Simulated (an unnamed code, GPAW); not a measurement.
# Optical spectrum of RbS3Br (model structure), level by level, part 2 of 2

Aim: to see which settings the spectrum of RbS3Br (model structure) depends on. The cell was made here by substitution or stacking, whether or not such a phase is known. It was built so: All Cl replaced by Br and O replaced by S in the R3m structure of RbClO3. The cell is first relaxed with the unnamed code.

GPAW 26.7.0; DFT, PBE, plane-wave PAW (GPAW data sets), scalar-relativistic, RPA, optical limit.

So far, electronic dielectric constant ε∞, mean over x, y and z (by symmetry where fewer were run): step 5 (dielectric function, RPA) 3.63.

## 7. Fewer bands

Transitions reach only as high as the empty bands summed, and the bands left out also lower the static response.

This step: DFT, PBE, plane-wave PAW (GPAW data sets), scalar-relativistic, RPA, optical limit (GPAW 26.7.0).

The input, df.py:

```python
from gpaw.response.df import DielectricFunction

df = DielectricFunction('full.gpw', frequencies={'type': 'nonlinear', 'domega0': 0.03, 'omega2': 8},
                        ecut=50,
                        eta=0.1,
                        nbands=35,
                        txt='df.txt')
for direction in ['x']:
    df.get_dielectric_function(xc='RPA', direction=direction, filename=f'df_{direction}.csv')
```

Started as:

```sh
$ OMP_NUM_THREADS=1 python df.py
```

Numbers of over 12 decimals in the logs are rounded to 6 here.

The program printed:

```text
Using integrator: PointIntegrator
NonLinearFrequencyDescriptor(from 0.000 to 38.041 eV, 428 points)
Nonperiodic BCs:  [False False False]
Using integrator: PointIntegrator
NonLinearFrequencyDescriptor(from 0.000 to 38.041 eV, 428 points)
Nonperiodic BCs:  [False False False]

Calculating chi0 body with:
    Ground state adapter containing:
    Number of spins: 1
    Number of kpoints: 216
    Number of irreducible kpoints: 32
    Number of completely occupied states: 17
    Number of partially occupied states: 17

    Linear response parametrization:
    q_c: [0.0, 0.0, 0.0]
[...]
Calculating chi0 optical extensions with:
    Ground state adapter containing:
    Number of spins: 1
    Number of kpoints: 216
    Number of irreducible kpoints: 32
    Number of completely occupied states: 17
    Number of partially occupied states: 17

    Linear response parametrization:
    Number of frequency points: 428
    Planewave cutoff: 50.0
    Number of bands: 35
    Number of planewaves: 143
    Broadening (eta): 0.1
Integrating chi0 head and wings.

Symmetries of q_c:
    Direct symmetries (Uq -> q): 6
    Indirect symmetries (TUq -> q): 6
In total 12 allowed symmetries.

32 groups of equivalent kpoints. 85.185185% reduction.

Integral kind: spectral function wings
```

Read-outs, printed or worked out from the files:

- electronic dielectric constant ε∞ along x: 4.110
- main peak of Im epsilon, first axis: 3.813 eV
- centre of weight of the strongest loss peak in the window: 4.625 eV

The runs together. Table of Im ε by photon energy; read off at these points:

```csv
photon energy (eV),base run,fewer bands
0.0,0,0
1.0,0.0604,0.0601
2.0,1.05,1.04
3.0,3.50,3.52
3.8,7.24,7.38
4.0,4.41,4.75
5.0,0.258,0.263
6.0,0.888,0.861
6.9,2.11,2.09
7.0,1.99,2.00
7.5,2.25,-
8.0,1.52,-
9.0,2.11,-
9.8,2.45,-
10.0,1.96,-
11.0,1.88,-
12.0,1.79,-
13.0,1.55,-
14.0,1.32,-
15.0,0.908,-
16.0,0.702,-
17.0,0.707,-
18.0,0.805,-
19.0,0.708,-
```

ε∞ along x goes from 4.22 to 4.11, the main peak goes from 3.79 to 3.81 eV and the centre of weight of the strongest loss peak goes from 4.57 to 4.63 eV.

## 8. Broadening, 0.5 eV

The broadening is typed; it stands in for lifetimes and for the finite mesh, and it sets peak heights.

Changes to df.py since step 7:

```diff
@@ -4,4 +4,4 @@
                         ecut=50,
-                        eta=0.1,
-                        nbands=35,
+                        eta=0.5,
+                        nbands=73,
                         txt='df.txt')
```

Started as:

```sh
$ OMP_NUM_THREADS=1 python df.py
```

The program printed:

```text
Using integrator: PointIntegrator
NonLinearFrequencyDescriptor(from 0.000 to 51.018 eV, 468 points)
Nonperiodic BCs:  [False False False]
Using integrator: PointIntegrator
NonLinearFrequencyDescriptor(from 0.000 to 51.018 eV, 468 points)
Nonperiodic BCs:  [False False False]

Calculating chi0 body with:
    Ground state adapter containing:
    Number of spins: 1
    Number of kpoints: 216
    Number of irreducible kpoints: 32
    Number of completely occupied states: 17
    Number of partially occupied states: 17

    Linear response parametrization:
    q_c: [0.0, 0.0, 0.0]
[...]
Calculating chi0 optical extensions with:
    Ground state adapter containing:
    Number of spins: 1
    Number of kpoints: 216
    Number of irreducible kpoints: 32
    Number of completely occupied states: 17
    Number of partially occupied states: 17

    Linear response parametrization:
    Number of frequency points: 468
    Planewave cutoff: 50.0
    Number of bands: 73
    Number of planewaves: 143
    Broadening (eta): 0.5
Integrating chi0 head and wings.

Symmetries of q_c:
    Direct symmetries (Uq -> q): 6
    Indirect symmetries (TUq -> q): 6
In total 12 allowed symmetries.

32 groups of equivalent kpoints. 85.185185% reduction.

Integral kind: spectral function wings
```

This step gave:

| Quantity | Value |
| --- | --- |
| electronic dielectric constant ε∞ along x | 4.163 |
| main peak of Im epsilon, first axis | 3.580 eV |

The runs together. The Im ε by photon energy; read off at these points:

| photon energy (eV) | base run | broadening, 0.5 eV |
| --- | --- | --- |
| 0.00 | 0 | 0 |
| 0.50 | 0.0239 | 0.112 |
| 1.00 | 0.0604 | 0.269 |
| 1.50 | 0.178 | 0.577 |
| 2.00 | 1.05 | 1.18 |
| 2.50 | 2.39 | 2.05 |
| 3.00 | 3.50 | 3.10 |
| 3.50 | 6.52 | 4.08 |
| 3.59 | 6.50 | 4.11 |
| 3.81 | 7.23 | 3.86 |
| 4.00 | 4.41 | 3.29 |
| 4.50 | 0.564 | 1.63 |
| 5.00 | 0.258 | 0.967 |
| 5.50 | 0.506 | 0.923 |
| 6.00 | 0.888 | 1.19 |
| 6.50 | 1.87 | 1.58 |
| 7.00 | 1.99 | 1.74 |
| 7.50 | 2.25 | 1.70 |
| 8.00 | 1.52 | 1.56 |
| 8.50 | 1.30 | 1.58 |
| 9.00 | 2.11 | 1.81 |
| 9.50 | 2.35 | 1.95 |
| 9.62 | 2.48 | 1.96 |
| 9.75 | 2.49 | 1.95 |
| 10.00 | 1.96 | 1.87 |
| 10.50 | 1.82 | 1.76 |
| 11.00 | 1.88 | 1.74 |
| 11.50 | 1.70 | 1.67 |
| 12.00 | 1.79 | 1.60 |
| 12.50 | 1.56 | 1.53 |
| 13.00 | 1.55 | 1.44 |
| 13.50 | 1.27 | 1.32 |
| 14.00 | 1.32 | 1.23 |
| 14.50 | 1.10 | 1.09 |
| 15.00 | 0.908 | 0.950 |
| 15.50 | 0.806 | 0.843 |
| 16.00 | 0.702 | 0.768 |
| 16.50 | 0.674 | 0.725 |
| 17.00 | 0.707 | 0.714 |
| 17.50 | 0.676 | 0.711 |
| 18.00 | 0.805 | 0.720 |
| 18.50 | 0.699 | 0.698 |
| 19.00 | 0.708 | 0.667 |
| 19.50 | 0.613 | 0.631 |

ε∞ along x goes from 4.22 to 4.16 and the main peak goes from 3.79 to 3.58 eV.

## 9. ALDA kernel

The adiabatic LDA kernel adds short-range exchange and correlation to the response; in crystals it binds no excitons.

This step: DFT, PBE, plane-wave PAW (GPAW data sets), scalar-relativistic, linear-response TDDFT with the ALDA kernel, optical limit (GPAW 26.7.0).

The input, df.py:

```python
from gpaw.response.df import DielectricFunction

df = DielectricFunction('full.gpw', frequencies={'type': 'nonlinear', 'domega0': 0.03, 'omega2': 8},
                        ecut=50,
                        eta=0.1,
                        nbands=73,
                        txt='df.txt')
for direction in ['x']:
    df.get_dielectric_function(xc='ALDA', direction=direction, filename=f'df_{direction}.csv')
```

Started as:

```sh
$ OMP_NUM_THREADS=1 python df.py
```

The program printed:

```text
Using integrator: PointIntegrator
NonLinearFrequencyDescriptor(from 0.000 to 51.018 eV, 468 points)
Nonperiodic BCs:  [False False False]
Using integrator: PointIntegrator
NonLinearFrequencyDescriptor(from 0.000 to 51.018 eV, 468 points)
Nonperiodic BCs:  [False False False]

Calculating chi0 body with:
    Ground state adapter containing:
    Number of spins: 1
    Number of kpoints: 216
    Number of irreducible kpoints: 32
    Number of completely occupied states: 17
    Number of partially occupied states: 17

    Linear response parametrization:
    q_c: [0.0, 0.0, 0.0]
[...]
Calculating chi0 optical extensions with:
    Ground state adapter containing:
    Number of spins: 1
    Number of kpoints: 216
    Number of irreducible kpoints: 32
    Number of completely occupied states: 17
    Number of partially occupied states: 17

    Linear response parametrization:
    Number of frequency points: 468
    Planewave cutoff: 50.0
    Number of bands: 73
    Number of planewaves: 143
    Broadening (eta): 0.1
Integrating chi0 head and wings.

Symmetries of q_c:
    Direct symmetries (Uq -> q): 6
    Indirect symmetries (TUq -> q): 6
In total 12 allowed symmetries.

32 groups of equivalent kpoints. 85.185185% reduction.

Integral kind: spectral function wings
```

Read-outs, printed or worked out from the files:

| Quantity | Value |
| --- | --- |
| electronic dielectric constant ε∞ along x | 4.499 |
| main peak of Im epsilon, first axis | 3.406 eV |

The runs together. The Im ε by photon energy; read off at these points:

```csv
photon energy (eV),base run,ALDA kernel
0.00,0,0
0.50,0.0239,0.0263
1.00,0.0604,0.0662
1.50,0.178,0.193
2.00,1.05,1.11
2.50,2.39,2.57
3.00,3.50,3.62
3.43,6.80,8.01
3.50,6.52,7.62
3.81,7.23,7.17
4.00,4.41,3.48
4.50,0.564,0.497
5.00,0.258,0.285
5.50,0.506,0.686
6.00,0.888,1.45
6.50,1.87,2.36
7.00,1.99,2.42
7.50,2.25,1.66
8.00,1.52,1.75
8.50,1.30,1.81
9.00,2.11,1.97
9.50,2.35,2.79
9.75,2.49,2.77
10.00,1.96,2.07
10.50,1.82,2.15
11.00,1.88,2.10
11.50,1.70,1.71
12.00,1.79,1.88
12.50,1.56,1.63
13.00,1.55,1.55
13.50,1.27,1.47
14.00,1.32,1.30
14.50,1.10,1.12
15.00,0.908,0.846
15.50,0.806,0.807
16.00,0.702,0.701
16.50,0.674,0.721
17.00,0.707,0.783
17.50,0.676,0.756
18.00,0.805,0.886
18.50,0.699,0.766
19.00,0.708,0.686
19.50,0.613,0.639
```

ε∞ along x goes from 4.22 to 4.50 and the main peak goes from 3.79 to 3.41 eV.

## 10. Result

The runs compared:

| no. | run | electronic dielectric constant ε∞ along x | main peak of Im epsilon, first axis (eV) |
| --- | --- | --- | --- |
| 1 | dielectric function, RPA | 4.215 | 3.792 |
| 2 | bootstrap kernel with scissors of 0.5 eV | 4.496 | 3.810 |
| 3 | fewer bands | 4.110 | 3.813 |
| 4 | broadening, 0.5 eV | 4.163 | 3.580 |
| 5 | ALDA kernel | 4.499 | 3.406 |

## 11. Results

```json
{
 "electronic dielectric constant ε∞, mean over x, y and z (by symmetry where fewer were run) (RPA)": "3.63",
 "main peak of Im epsilon, first axis": "3.79 eV",
 "centre of weight of the strongest loss peak in the window, first axis": "4.57 eV"
}
```

ε∞ moves most in “ALDA kernel, E ∥ x” (+7 %), “bootstrap kernel with scissors of 0.5 eV, E ∥ x” (+7 %) and “fewer bands, E ∥ x” (-3 %). On the mesh the gap is 1.54 eV and the least direct gap 1.64 eV, so on this mesh the band edges lie at different points. Across the runs of step 10 the electronic dielectric constant ε∞ along x runs from 4.11 (fewer bands) to 4.50 (ALDA kernel). In the base spectrum excitons and phonon-assisted transitions are missing; PBE gaps are as a rule too small, which pulls the onset down and ε∞ up. Long-range and bootstrap kernels model the attraction of electron and hole only roughly. The sum runs over mesh points, so small or evenly spaced maxima can still be ripples of the mesh. Besides steps told in other documents, this task had 1 run with a known fault of program or setting; those not told in a step above aren't shown.

[Machine, clock and banner lines and Python warnings are left out of the logs.]

[Logs are printed without paths, hosts, clocks, repeated set-up lines and the standing remarks that a program may print on its own settings, such as how far it seeks lower states.]

[Hosts, paths, dates, database ids (printed as entryN), source tags and the programs' standing remarks are cut or masked in the printed files.]
